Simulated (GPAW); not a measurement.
Two runs on TlBr (Fm-3m).

```
Tl Br
1.0
     0.00000    3.34204    3.34204
     3.34204    0.00000    3.34204
     3.34204    3.34204    0.00000
Tl Br
1 1
Direct
  0.00000 0.00000 0.00000
  0.50000 0.50000 0.50000
```

The cell and positions are those that the Materials Project relaxed with its own functionals (PBE, PBE+U or r2SCAN), kept fixed. This is not the form that TlBr usually takes at ambient conditions. Spin-orbit coupling is left out unless a run names it.

The first (GPAW, G0W0 on LDA, PAW, 4×4×4 mesh, 159 bands, screening to 96 eV, Godby-Needs plasmon pole) moved the gap on the mesh from 1.92 eV to 3.04 eV.

Q: What gap does the second give (GPAW, G0W0 on LDA, extrapolated in the cutoff, PAW, 4×4×4 mesh, screening to 160 eV, Godby-Needs plasmon pole)?

3.34 eV, that is +0.30 eV from the first. 

These stock PAW sets were not made for GW; the filled d or f shell of Br lies in the frozen core, which bears on start and correction.

In the G0W0, extrapolated in the cutoff run levels were corrected at 2 k points alone, so a gap called «on the mesh» is the least over those, and an edge elsewhere would be missed.

Measured cost of this study's runs, whether or not they are used above (GPAW, LDA, TlBr, 2 atoms, cutoff 450 eV), all on 4 MPI ranks of Arm Neoverse V1, shared host:

| run | k-mesh | bands | screening cutoff | frequencies | wall time |
| --- | --- | --- | --- | --- | --- |
| SCF | 6×6×6 | – | – | – | 4.9 s |
| states at fixed density | 4×4×4 | 353 | – | – | 14 s |
| G0W0 | 4×4×4 | 159 | 96 eV | plasmon pole | 44 s |
| G0W0 | 4×4×4 | – | 160 eV | plasmon pole | 6 min |

Each time is that of one step. Some steps read the files of earlier runs, which need not all be listed here.

[Paths, hosts, dates, memory and timing lines, banners, echoed tables and standing remarks are left out of the program output.]

[Logs are printed without paths, hosts, clocks, repeated set-up lines and the standing remarks that a program may print on its own settings, such as how far it seeks lower states.]

[Runs of the session that timed out or met a known fault of the program may be left out.]

[Hosts, paths, dates, database ids (printed as entryN), source tags and the programs' standing remarks are cut or masked in the printed files.]
